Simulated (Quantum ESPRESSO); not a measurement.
## Near-edge structure at the Zn K edge of DyZn (P4/mmm)

Aim: the near-edge shape at the Zn K edge of DyZn (P4/mmm), and what the core hole does to it.

Method: X-ray absorption near-edge structure, plane-wave PAW LDA, one-electron final states by a Lanczos continued fraction, without spin-orbit coupling, in Quantum ESPRESSO 7.5.

This is a report of a sequence of runs, with most program output left out.

**1. The starting structure**

The structure is tetragonal, space group P4/mmm (No. 123). Conventional cell: a = 3.568 Å, b = 3.568 Å, c = 3.545 Å, α = 90.00°, β = 90.00°, γ = 90.00°. Nearest to Dy lie 8 Zn at 3.08 Å. Zn has 8 Dy at 3.08 Å nearest. Farther neighbours are not listed.

**2. The field without a hole**

A plain self-consistent run shows whether there is a gap, which decides the set-up of the core-hole run.

The input, scf.in:

```
&control
   calculation='scf', prefix='x', pseudo_dir='../pp', outdir='tmp', tprnfor=.true.
/
&system
   ibrav=0, nat=2, ntyp=2, nbnd=16
   ecutwfc=62, ecutrho=410
   occupations='smearing', smearing='mv', degauss=0.015
/
&electrons
   conv_thr=2.0e-08, electron_maxstep=120
   mixing_beta=0.5
/
ATOMIC_SPECIES
Dy 1.0 Dy.lda-spdn-kjpaw.UPF
Zn3 1.0 Zn.lda-dn-kjpaw.UPF
CELL_PARAMETERS angstrom
  3.56800000 0.00000000 0.00000000
  0.00000000 3.56800000 0.00000000
  0.00000000 0.00000000 3.54500000
ATOMIC_POSITIONS crystal
Dy   0.00000000 0.00000000 0.00000000
Zn3  0.50000000 0.50000000 0.50000000
K_POINTS automatic
8 8 8 0 0 0
```

The input, Dy.lda-spdn-kjpaw.ld1.in:

```
&input
   title='Dy', zed=66., rel=1, iswitch=3, dft='PZ',
   config='[Xe] 4f9.0 5d1.0 6s1.5 6p0.5'
/
&inputp
   file_pseudopw='Dy.lda-spdn-kjpaw.UPF', author='',
   lpaw=.true.,
   pseudotype=3,
   lloc=-1,
   rcloc=2.0,
   which_augfun='PSQ',
   rmatch_augfun_nc=.true.,
   nlcc=.true.,
   new_core_ps=.true.,
   rcore=1.1,
   tm=.true.,
   lgipaw_reconstruction=.true., use_paw_as_gipaw=.true.
/
6
5S  1  0  2.00  0.00  1.20  1.70  0.0
6S  2  0  1.50  0.00  1.20  1.70  0.0
5P  2  1  6.00  0.00  1.20  1.70  0.0
6P  3  1  0.50  0.00  1.20  1.70  0.0
5D  3  2  1.00  0.00  1.20  2.00  0.0
5D  3  2  0.00  2.00  1.20  2.00  0.0
```

The input, Zn.lda-dn-kjpaw.ld1.in:

```
&input
   title='Zn', zed=30., rel=1, iswitch=3, dft='PZ',
   config='[Ar] 4s2 4p0.3 3d9.7'
/
&inputp
   file_pseudopw='Zn.lda-dn-kjpaw.UPF', author='',
   lpaw=.true.,
   pseudotype=3,
   lloc=-1,
   rcloc=1.9,
   which_augfun='PSQ',
   rmatch_augfun_nc=.true.,
   nlcc=.true.,
   new_core_ps=.true.,
   rcore=1.0,
   tm=.true.,
   lgipaw_reconstruction=.true., use_paw_as_gipaw=.true.
/
6
4S  1  0  2.00  0.00  1.20  2.20  0.0
4S  1  0  0.00  6.10  1.20  2.20  0.0
4P  2  1  0.30  0.00  1.20  2.20  0.0
4P  2  1  0.00  6.30  1.20  2.20  0.0
3D  3  2  9.70  0.00  1.20  1.70  0.0
3D  3  2  0.00 -0.80  1.20  1.70  0.0
```

Started as:

```sh
$ OMP_NUM_THREADS=1 mpirun --oversubscribe --bind-to none -np 4 pw.x -nk 4 -in scf.in > scf.out
```

Elapsed: 5.1 s, on 4 MPI ranks of AMD EPYC 9R45, shared host; peak memory 0.11 GiB.

Absorbing atoms carry a label of their own (element plus a letter or digit), as the spectrum program needs them as separate species.

The mesh shows no gap, so the system is treated as a metal and the core electron is put at the Fermi level (neutral cell).

**3. Spectrum without a core hole, Zn atom 2**

Without a hole the spectrum is the empty density of states of the right symmetry on the absorber, weighted by matrix elements. It needs only the small cell and serves as the baseline.

The absorber has 8 Dy at 3.08 Å, 2 Zn at 3.54 Å and 4 Zn at 3.57 Å (cube and octahedron, as in bcc, site symmetry 4/mmm).

The input, xspectra.in:

```
&input_xspectra
   calculation='xanes_dipole', edge='K'
   prefix='x', outdir='tmp', xiabs=2, xe0=10.5829
   xonly_plot=.false., x_save_file='xanes.sav'
   xniter=3000, xcheck_conv=20, xerror=0.005
   xcoordcrys=.false., xepsilon(1)=1, xepsilon(2)=0, xepsilon(3)=0
/
&plot
   xnepoint=413, xemin=-10, xemax=45, terminator=.true., cut_occ_states=.true.
   xgamma=0.4
/
&pseudos
   filecore='../Zn.wfc'
/
&cut_occ
   cut_desmooth=0.1, cut_stepl=0.05, cut_stepu=0.05, cut_ierror=1e-5
/
7 7 7 0 0 0
```

Started as:

```sh
$ OMP_NUM_THREADS=1 mpirun --oversubscribe --bind-to none -np 4 xspectra.x -nk 4 -in xspectra.in > xspectra.out
```

Wall time 26 s (4 MPI ranks); peak memory 0.09 GiB.

The core hole lives too briefly for so narrow a line (tabulated full width 1.7 eV). The run keeps xgamma small, and the tables are broadened afterwards: Lorentzian half width 0.83 eV up to 4 eV, rising linearly to 1.75 eV at 25 eV (not a setting of the program: the run's 0.4 eV curve was folded afterwards with a further Lorentzian).

The Zn K spectrum, Zn atom 2, no core hole (energy from the energy zero of the input (xe0, at the border of filled and empty states); intensity scaled to a mean of 1 over the first 20 eV; folded afterwards to Lorentzian half width 0.83 eV up to 4 eV, rising linearly to 1.75 eV at 25 eV; the points at xe0, where the cut of filled states can leave a spike, are interpolated):

| E (eV) | intensity |
| --- | --- |
| -2.0 | 0.11 |
| -1.5 | 0.13 |
| -1.0 | 0.17 |
| -0.5 | 0.24 |
| 0.0 | 0.35 |
| 0.5 | 0.46 |
| 1.0 | 0.57 |
| 1.5 | 0.69 |
| 2.0 | 0.74 |
| 2.5 | 0.69 |
| 3.0 | 0.62 |
| 3.5 | 0.56 |
| 4.0 | 0.55 |
| 4.5 | 0.60 |
| 5.0 | 0.66 |
| 5.5 | 0.73 |
| 6.0 | 0.82 |
| 6.5 | 0.90 |
| 7.0 | 0.98 |
| 7.5 | 1.11 |
| 8.0 | 1.25 |
| 8.5 | 1.37 |
| 9.0 | 1.44 |
| 9.5 | 1.44 |
| 10.0 | 1.39 |
| 10.5 | 1.36 |
| 11.0 | 1.34 |
| 11.5 | 1.30 |
| 12.0 | 1.24 |
| 12.5 | 1.16 |
| 13.0 | 1.11 |
| 13.5 | 1.11 |
| 14.0 | 1.12 |
| 14.5 | 1.12 |
| 15.0 | 1.12 |
| 15.5 | 1.09 |
| 16.0 | 1.05 |
| 16.5 | 1.03 |
| 17.0 | 1.02 |
| 17.5 | 1.04 |
| 18.0 | 1.06 |
| 18.5 | 1.10 |
| 19.0 | 1.14 |
| 19.5 | 1.18 |
| 20.0 | 1.22 |
| 20.5 | 1.24 |
| 21.0 | 1.26 |
| 21.5 | 1.27 |
| 22.0 | 1.29 |
| 22.5 | 1.30 |
| 23.0 | 1.30 |
| 23.5 | 1.29 |
| 24.0 | 1.27 |
| 24.5 | 1.25 |
| 25.0 | 1.23 |
| 25.5 | 1.21 |
| 26.0 | 1.20 |
| 26.5 | 1.19 |
| 27.0 | 1.19 |
| 27.5 | 1.19 |
| 28.0 | 1.20 |
| 28.5 | 1.20 |
| 29.0 | 1.21 |
| 29.5 | 1.21 |
| 30.0 | 1.21 |
| 30.5 | 1.21 |
| 31.0 | 1.22 |
| 31.5 | 1.24 |
| 32.0 | 1.25 |

Main maxima below 30 eV (height): 2.0 eV (0.74), 9.2 eV (1.45) and 22.7 eV (1.30). A K edge sees empty p states on the absorber.

**4. Supercell without a hole, the energy reference**

The photon energy needs a difference of total energies, so the cell and mesh of the coming hole run are first run without a hole.

The input, scf.in:

```
&control
   calculation='scf', prefix='x', pseudo_dir='../pp', outdir='tmp', tprnfor=.true.
/
&system
   ibrav=0, nat=8, ntyp=2, nbnd=57
   ecutwfc=62, ecutrho=410
   occupations='smearing', smearing='mv', degauss=0.015
/
&electrons
   conv_thr=8.0e-08, electron_maxstep=120
   mixing_beta=0.5
/
ATOMIC_SPECIES
Dy 1.0 Dy.lda-spdn-kjpaw.UPF
Zn 1.0 Zn.lda-dn-kjpaw.UPF
CELL_PARAMETERS angstrom
  -3.56800000 -3.56800000 -3.54500000
  3.56800000 3.56800000 -3.54500000
  3.56800000 -3.56800000 -3.54500000
ATOMIC_POSITIONS crystal
Dy   0.00000000 0.00000000 0.00000000
Dy   0.50000000 0.50000000 0.00000000
Dy   0.50000000 0.00000000 0.50000000
Dy   0.00000000 0.50000000 0.50000000
Zn   0.50000000 0.00000000 0.00000000
Zn   0.00000000 0.50000000 0.00000000
Zn   0.00000000 0.00000000 0.50000000
Zn   0.50000000 0.50000000 0.50000000
K_POINTS automatic
5 5 5 0 0 0
```

Started as:

```sh
$ OMP_NUM_THREADS=1 mpirun --oversubscribe --bind-to none -np 4 pw.x -nk 4 -in scf.in > scf.out
```

Run time: 26 s. Hardware: 4 MPI ranks; peak memory 0.33 GiB.

Reference energy: -1517611.012 eV with the cores included.

**5. The atom with a core hole**

The frozen core must hold the hole, so the absorber gets a data set of its own.

The input, Zn.lda-dn-kjpaw-1sch.ld1.in:

```
&input
   title='Zn', zed=30., rel=1, iswitch=3, dft='PZ',
   config='1s1 2s2 2p6 3s2 3p6 4s2 4p1 3d10'
/
&inputp
   file_pseudopw='Zn.lda-dn-kjpaw-1sch.UPF', author='',
   lpaw=.true.,
   pseudotype=3,
   lloc=-1,
   rcloc=1.9,
   which_augfun='PSQ',
   rmatch_augfun_nc=.true.,
   nlcc=.true.,
   new_core_ps=.true.,
   rcore=1.0,
   tm=.true.,
   zval=13,
   lgipaw_reconstruction=.true., use_paw_as_gipaw=.true.
/
6
4S  1  0  2.00  0.00  1.08  2.20  0.0
4S  1  0  0.00  6.10  1.08  2.20  0.0
4P  2  1  1.00  0.00  1.08  2.20  0.0
4P  2  1  0.00  6.30  1.08  2.20  0.0
3D  3  2  10.00  0.00  1.08  1.70  0.0
3D  3  2  0.00  -0.80  1.08  1.70  0.0
```

Started as:

```sh
$ ld1.x < Zn.lda-dn-kjpaw-1sch.ld1.in > Zn.lda-dn-kjpaw-1sch.ld1.out
```

Elapsed: 0.82 s, on 1 MPI rank; peak memory 0.13 GiB.

Removing the core electron and adding it to the valence shell costs the free atom 9675.6 eV.

**6. Supercell with XCH, Zn atom 2**

The holes are 6.2 Å apart. The excited electron is kept in the cell, where it fills the lowest empty states and screens the hole.

scf.in, as its differences from that of step 4:

```diff
@@ -4,3 +4,3 @@
 &system
-   ibrav=0, nat=8, ntyp=2, nbnd=57
+   ibrav=0, nat=8, ntyp=3, nbnd=58
    ecutwfc=62, ecutrho=410
@@ -14,2 +14,3 @@
 Dy 1.0 Dy.lda-spdn-kjpaw.UPF
+Zn0 1.0 Zn.lda-dn-kjpaw-1sch.UPF
 Zn 1.0 Zn.lda-dn-kjpaw.UPF
@@ -24,3 +25,3 @@
 Dy   0.00000000 0.50000000 0.50000000
-Zn   0.50000000 0.00000000 0.00000000
+Zn0  0.50000000 0.00000000 0.00000000
 Zn   0.00000000 0.50000000 0.00000000
```

Started as:

```sh
$ OMP_NUM_THREADS=1 mpirun --oversubscribe --bind-to none -np 4 pw.x -nk 4 -in scf.in > scf.out
```

Elapsed: 32 s, on 4 MPI ranks; peak memory 0.35 GiB.

Energy with the hole: -1507934.834 eV, cores included.

**7. Spectrum with XCH, Zn atom 2**

The Lanczos recursion gives the spectrum without computing empty bands; each polarisation needs a run of its own on the full k mesh. xe0 is set between filled and empty states, and states below it are cut, here at the Fermi level, which holds the excited electron. The file of filecore holds the core orbital, taken from the hole-free data set.

xspectra.in, as its differences from that of step 3:

```diff
@@ -2,3 +2,3 @@
    calculation='xanes_dipole', edge='K'
-   prefix='x', outdir='tmp', xiabs=2, xe0=10.5829
+   prefix='x', outdir='tmp', xiabs=2, xe0=10.6575
    xonly_plot=.false., x_save_file='xanes.sav'
@@ -17,2 +17,2 @@
 /
-7 7 7 0 0 0
+5 5 5 0 0 0
```

xspectra_1.in, as its differences from xspectra.in of step 7:

```diff
@@ -5,3 +5,3 @@
    xniter=3000, xcheck_conv=20, xerror=0.005
-   xcoordcrys=.false., xepsilon(1)=1, xepsilon(2)=0, xepsilon(3)=0
+   xcoordcrys=.false., xepsilon(1)=0, xepsilon(2)=0, xepsilon(3)=1
 /
```

Started as:

```sh
$ OMP_NUM_THREADS=1 mpirun --oversubscribe --bind-to none -np 4 xspectra.x -nk 4 -in xspectra.in > xspectra.out
```

The job ended after 2.9 min (4 MPI ranks; peak memory 0.24 GiB).

The Zn K spectrum, Zn atom 2, excited-electron core hole (neutral cell) (energy from the energy zero of the input (xe0, at the border of filled and empty states); intensity scaled to a mean of 1 over the first 20 eV; folded afterwards to Lorentzian half width 0.83 eV up to 4 eV, rising linearly to 1.75 eV at 25 eV; the points at xe0, where the cut of filled states can leave a spike, are interpolated):

| E (eV) | intensity |
| --- | --- |
| -2.0 | 0.11 |
| -1.4 | 0.15 |
| -0.8 | 0.20 |
| -0.2 | 0.31 |
| 0.4 | 0.46 |
| 1.0 | 0.65 |
| 1.6 | 0.78 |
| 2.2 | 0.76 |
| 2.8 | 0.69 |
| 3.4 | 0.60 |
| 4.0 | 0.61 |
| 4.6 | 0.70 |
| 5.2 | 0.83 |
| 5.8 | 1.00 |
| 6.4 | 1.12 |
| 7.0 | 1.21 |
| 7.6 | 1.36 |
| 8.2 | 1.52 |
| 8.8 | 1.55 |
| 9.4 | 1.44 |
| 10.0 | 1.31 |
| 10.6 | 1.22 |
| 11.2 | 1.14 |
| 11.8 | 1.06 |
| 12.4 | 1.02 |
| 13.0 | 1.00 |
| 13.6 | 0.99 |
| 14.2 | 0.97 |
| 14.8 | 0.96 |
| 15.4 | 0.96 |
| 16.0 | 0.97 |
| 16.6 | 0.98 |
| 17.2 | 0.98 |
| 17.8 | 1.00 |
| 18.4 | 1.04 |
| 19.0 | 1.11 |
| 19.6 | 1.15 |
| 20.2 | 1.16 |
| 20.8 | 1.15 |
| 21.4 | 1.16 |
| 22.0 | 1.16 |
| 22.6 | 1.15 |
| 23.2 | 1.13 |
| 23.8 | 1.09 |
| 24.4 | 1.06 |
| 25.0 | 1.05 |
| 25.6 | 1.05 |
| 26.2 | 1.04 |
| 26.8 | 1.03 |
| 27.4 | 1.02 |
| 28.0 | 1.03 |
| 28.6 | 1.05 |
| 29.2 | 1.06 |
| 29.8 | 1.08 |
| 30.4 | 1.11 |
| 31.0 | 1.13 |
| 31.6 | 1.13 |

Main maxima below 30 eV (height): 1.7 eV (0.79), 8.6 eV (1.56) and 21.9 eV (1.16). 

The total-energy difference is 9676.18 eV. One term is added: -30.82 eV, since the hole is spin-paired here and a spin-polarised one costs that much less in the free atom (computed apart). The photon energy is then 9645.36 eV. The tabulated edge of the element is 9659 eV. The functional leaves an error in such absolute values: in the free atom LDA prices this hole 19.1 eV below PBE (computed apart), and PBE is itself good to a few eV.

**8. Quadrupole spectrum with XCH, Zn atom 2**

Pre-edge features of transition metals can come from s→d transitions, which the dipole operator misses, so the quadrupole term is computed on the same field.

Changed against the first core-hole run: operator from dipole to quadrupole.

The input, xspectra.in:

```
&input_xspectra
   calculation='xanes_quadrupole', edge='K'
   prefix='x', outdir='tmp', xiabs=2, xe0=10.6575
   xonly_plot=.false., x_save_file='xanes.sav'
   xniter=3000, xcheck_conv=20, xerror=0.005
   xcoordcrys=.false., xepsilon(1)=1, xepsilon(2)=0, xepsilon(3)=0
   xkvec(1)=0, xkvec(2)=1, xkvec(3)=0
/
&plot
   xnepoint=226, xemin=-8, xemax=22, terminator=.true., cut_occ_states=.true.
   xgamma=0.4
/
&pseudos
   filecore='../Zn.wfc'
/
&cut_occ
   cut_desmooth=0.1, cut_stepl=0.05, cut_stepu=0.05, cut_ierror=1e-5
/
5 5 5 0 0 0
```

It took 65 s on 4 MPI ranks; peak memory 0.24 GiB.

Dipole and quadrupole parts on one scale (eps x, k y):

| E (eV) | dipole | quadrupole × 20 |
| --- | --- | --- |
| -3.0 | 0.08 | 0.00 |
| -2.0 | 0.11 | 0.00 |
| -1.0 | 0.18 | 0.00 |
| 0.0 | 0.36 | 0.00 |
| 1.0 | 0.65 | 0.01 |
| 2.0 | 0.78 | 0.02 |
| 3.0 | 0.65 | 0.02 |
| 4.0 | 0.61 | 0.02 |
| 5.0 | 0.78 | 0.01 |
| 6.0 | 1.05 | 0.01 |
| 7.0 | 1.21 | 0.01 |
| 8.0 | 1.48 | 0.01 |
| 9.0 | 1.52 | 0.01 |
| 10.0 | 1.31 | 0.02 |
| 11.0 | 1.16 | 0.02 |
| 12.0 | 1.04 | 0.03 |
| 13.0 | 1.00 | 0.02 |
| 14.0 | 0.98 | 0.02 |
| 15.0 | 0.96 | 0.02 |
| 16.0 | 0.97 | 0.02 |
| 17.0 | 0.98 | 0.04 |
| 18.0 | 1.01 | 0.05 |
| 19.0 | 1.11 | 0.04 |
| 20.0 | 1.16 | 0.03 |
| 21.0 | 1.15 | 0.03 |
| 22.0 | 1.16 | 0.03 |

**9. Spectrum with XCH, other settings, Zn atom 2**

Another set-up is tried: terminator from yes to no and limit of Lanczos steps from 3000 to 60.

The input, xspectra.in:

```
&input_xspectra
   calculation='xanes_dipole', edge='K'
   prefix='x', outdir='tmp', xiabs=2, xe0=10.6575
   xonly_plot=.false., x_save_file='xanes.sav'
   xniter=60, xcheck_conv=20, xerror=0.005
   xcoordcrys=.false., xepsilon(1)=1, xepsilon(2)=0, xepsilon(3)=0
/
&plot
   xnepoint=413, xemin=-10, xemax=45, terminator=.false., cut_occ_states=.true.
   xgamma=0.4
/
&pseudos
   filecore='../Zn.wfc'
/
&cut_occ
   cut_desmooth=0.1, cut_stepl=0.05, cut_stepu=0.05, cut_ierror=1e-5
/
4 4 4 0 0 0
```

Wall time 18 s (4 MPI ranks); peak memory 0.24 GiB.

The fault put into the input: a short continued fraction without a terminator.

The first core-hole run, which has the sound setting, is the one that is kept.

**10. Supercell with FCH, Zn atom 2**

The holes are 6.2 Å apart. The excited electron is left out and a uniform background balances the charge.

Changed against the first core-hole run: core hole to FCH.

scf.in, as its differences from that of step 6:

```diff
@@ -4,5 +4,6 @@
 &system
-   ibrav=0, nat=8, ntyp=3, nbnd=58
+   ibrav=0, nat=8, ntyp=3, nbnd=57
    ecutwfc=62, ecutrho=410
    occupations='smearing', smearing='mv', degauss=0.015
+   tot_charge=1
 /
```

Started as:

```sh
$ OMP_NUM_THREADS=1 mpirun --oversubscribe --bind-to none -np 4 pw.x -nk 4 -in scf.in > scf.out
```

The job ended after 31 s (4 MPI ranks; peak memory 0.35 GiB; 2.1 min of CPU time).

Energy with the hole: -1507945.476 eV, cores included.

**11. Spectrum with FCH, Zn atom 2**

Changed against the first core-hole run: core hole to FCH.

The input, xspectra.in:

```
&input_xspectra
   calculation='xanes_dipole', edge='K'
   prefix='x', outdir='tmp', xiabs=2, xe0=10.6267
   xonly_plot=.false., x_save_file='xanes.sav'
   xniter=3000, xcheck_conv=20, xerror=0.005
   xcoordcrys=.false., xepsilon(1)=1, xepsilon(2)=0, xepsilon(3)=0
/
&plot
   xnepoint=413, xemin=-10, xemax=45, terminator=.true., cut_occ_states=.true.
   xgamma=0.4
/
&pseudos
   filecore='../Zn.wfc'
/
&cut_occ
   cut_desmooth=0.1, cut_stepl=0.05, cut_stepu=0.05, cut_ierror=1e-5
/
5 5 5 0 0 0
```

Started as:

```sh
$ OMP_NUM_THREADS=1 mpirun --oversubscribe --bind-to none -np 4 xspectra.x -nk 4 -in xspectra.in > xspectra.out
```

Run time: 2.9 min. Hardware: 4 MPI ranks; peak memory 0.23 GiB.

| E (eV) | first run | this run |
| --- | --- | --- |
| -2.0 | 0.11 | 0.12 |
| -1.0 | 0.18 | 0.20 |
| 0.0 | 0.36 | 0.41 |
| 1.0 | 0.65 | 0.65 |
| 2.0 | 0.78 | 0.79 |
| 3.0 | 0.65 | 0.67 |
| 4.0 | 0.61 | 0.61 |
| 5.0 | 0.78 | 0.76 |
| 6.0 | 1.05 | 1.02 |
| 7.0 | 1.21 | 1.19 |
| 8.0 | 1.48 | 1.46 |
| 9.0 | 1.52 | 1.54 |
| 10.0 | 1.31 | 1.33 |
| 11.0 | 1.16 | 1.18 |
| 12.0 | 1.04 | 1.05 |
| 13.0 | 1.00 | 1.00 |
| 14.0 | 0.98 | 0.98 |
| 15.0 | 0.96 | 0.96 |
| 16.0 | 0.97 | 0.96 |
| 17.0 | 0.98 | 0.98 |
| 18.0 | 1.01 | 1.00 |
| 19.0 | 1.11 | 1.10 |
| 20.0 | 1.16 | 1.16 |
| 21.0 | 1.15 | 1.15 |
| 22.0 | 1.16 | 1.16 |
| 23.0 | 1.14 | 1.14 |
| 24.0 | 1.08 | 1.08 |
| 25.0 | 1.05 | 1.05 |
| 26.0 | 1.04 | 1.04 |
| 27.0 | 1.02 | 1.02 |
| 28.0 | 1.03 | 1.03 |
| 29.0 | 1.06 | 1.05 |
| 30.0 | 1.09 | 1.08 |
| 31.0 | 1.13 | 1.12 |
| 32.0 | 1.12 | 1.12 |

The scaled spectrum changes by 1 % r.m.s. The highest intensity below 24 eV goes from 8.6 eV (1.56) to 8.7 eV (1.56).

The photon energy of the zero moves by -0.01 eV.

**12. Reference energy of the cell**

The cell and mesh change for the next run, so it gets a reference energy of its own.

The input, scf.in:

```
&control
   calculation='scf', prefix='x', pseudo_dir='../pp', outdir='tmp', tprnfor=.true.
/
&system
   ibrav=0, nat=2, ntyp=2, nbnd=16
   ecutwfc=62, ecutrho=410
   occupations='smearing', smearing='mv', degauss=0.015
/
&electrons
   conv_thr=2.0e-08, electron_maxstep=120
   mixing_beta=0.5
/
ATOMIC_SPECIES
Dy 1.0 Dy.lda-spdn-kjpaw.UPF
Zn 1.0 Zn.lda-dn-kjpaw.UPF
CELL_PARAMETERS angstrom
  0.00000000 0.00000000 3.54500000
  3.56800000 0.00000000 0.00000000
  0.00000000 3.56800000 0.00000000
ATOMIC_POSITIONS crystal
Dy   0.00000000 0.00000000 0.00000000
Zn   0.50000000 0.50000000 0.50000000
K_POINTS automatic
7 7 7 0 0 0
```

Started as:

```sh
$ OMP_NUM_THREADS=1 mpirun --oversubscribe --bind-to none -np 4 pw.x -nk 4 -in scf.in > scf.out
```

Elapsed: 3.9 s, on 4 MPI ranks; peak memory 0.11 GiB; 15 s of CPU time.

[end of part 1 of 2]

[Logs are printed without paths, hosts, clocks, repeated set-up lines and the standing remarks that a program may print on its own settings, such as how far it seeks lower states.]

[Hosts, paths, dates, database ids (printed as entryN), source tags and the programs' standing remarks are cut or masked in the printed files.]

[Lists of maxima count a maximum above −3 eV only where it reaches 4 % of the highest in the window and stands out from its surroundings by 2 % of it (1.5 % where it reaches 55 %); shoulders and weaker maxima are passed over, and of the rest the first, up to two pre-edge ones and the few strongest are named.]
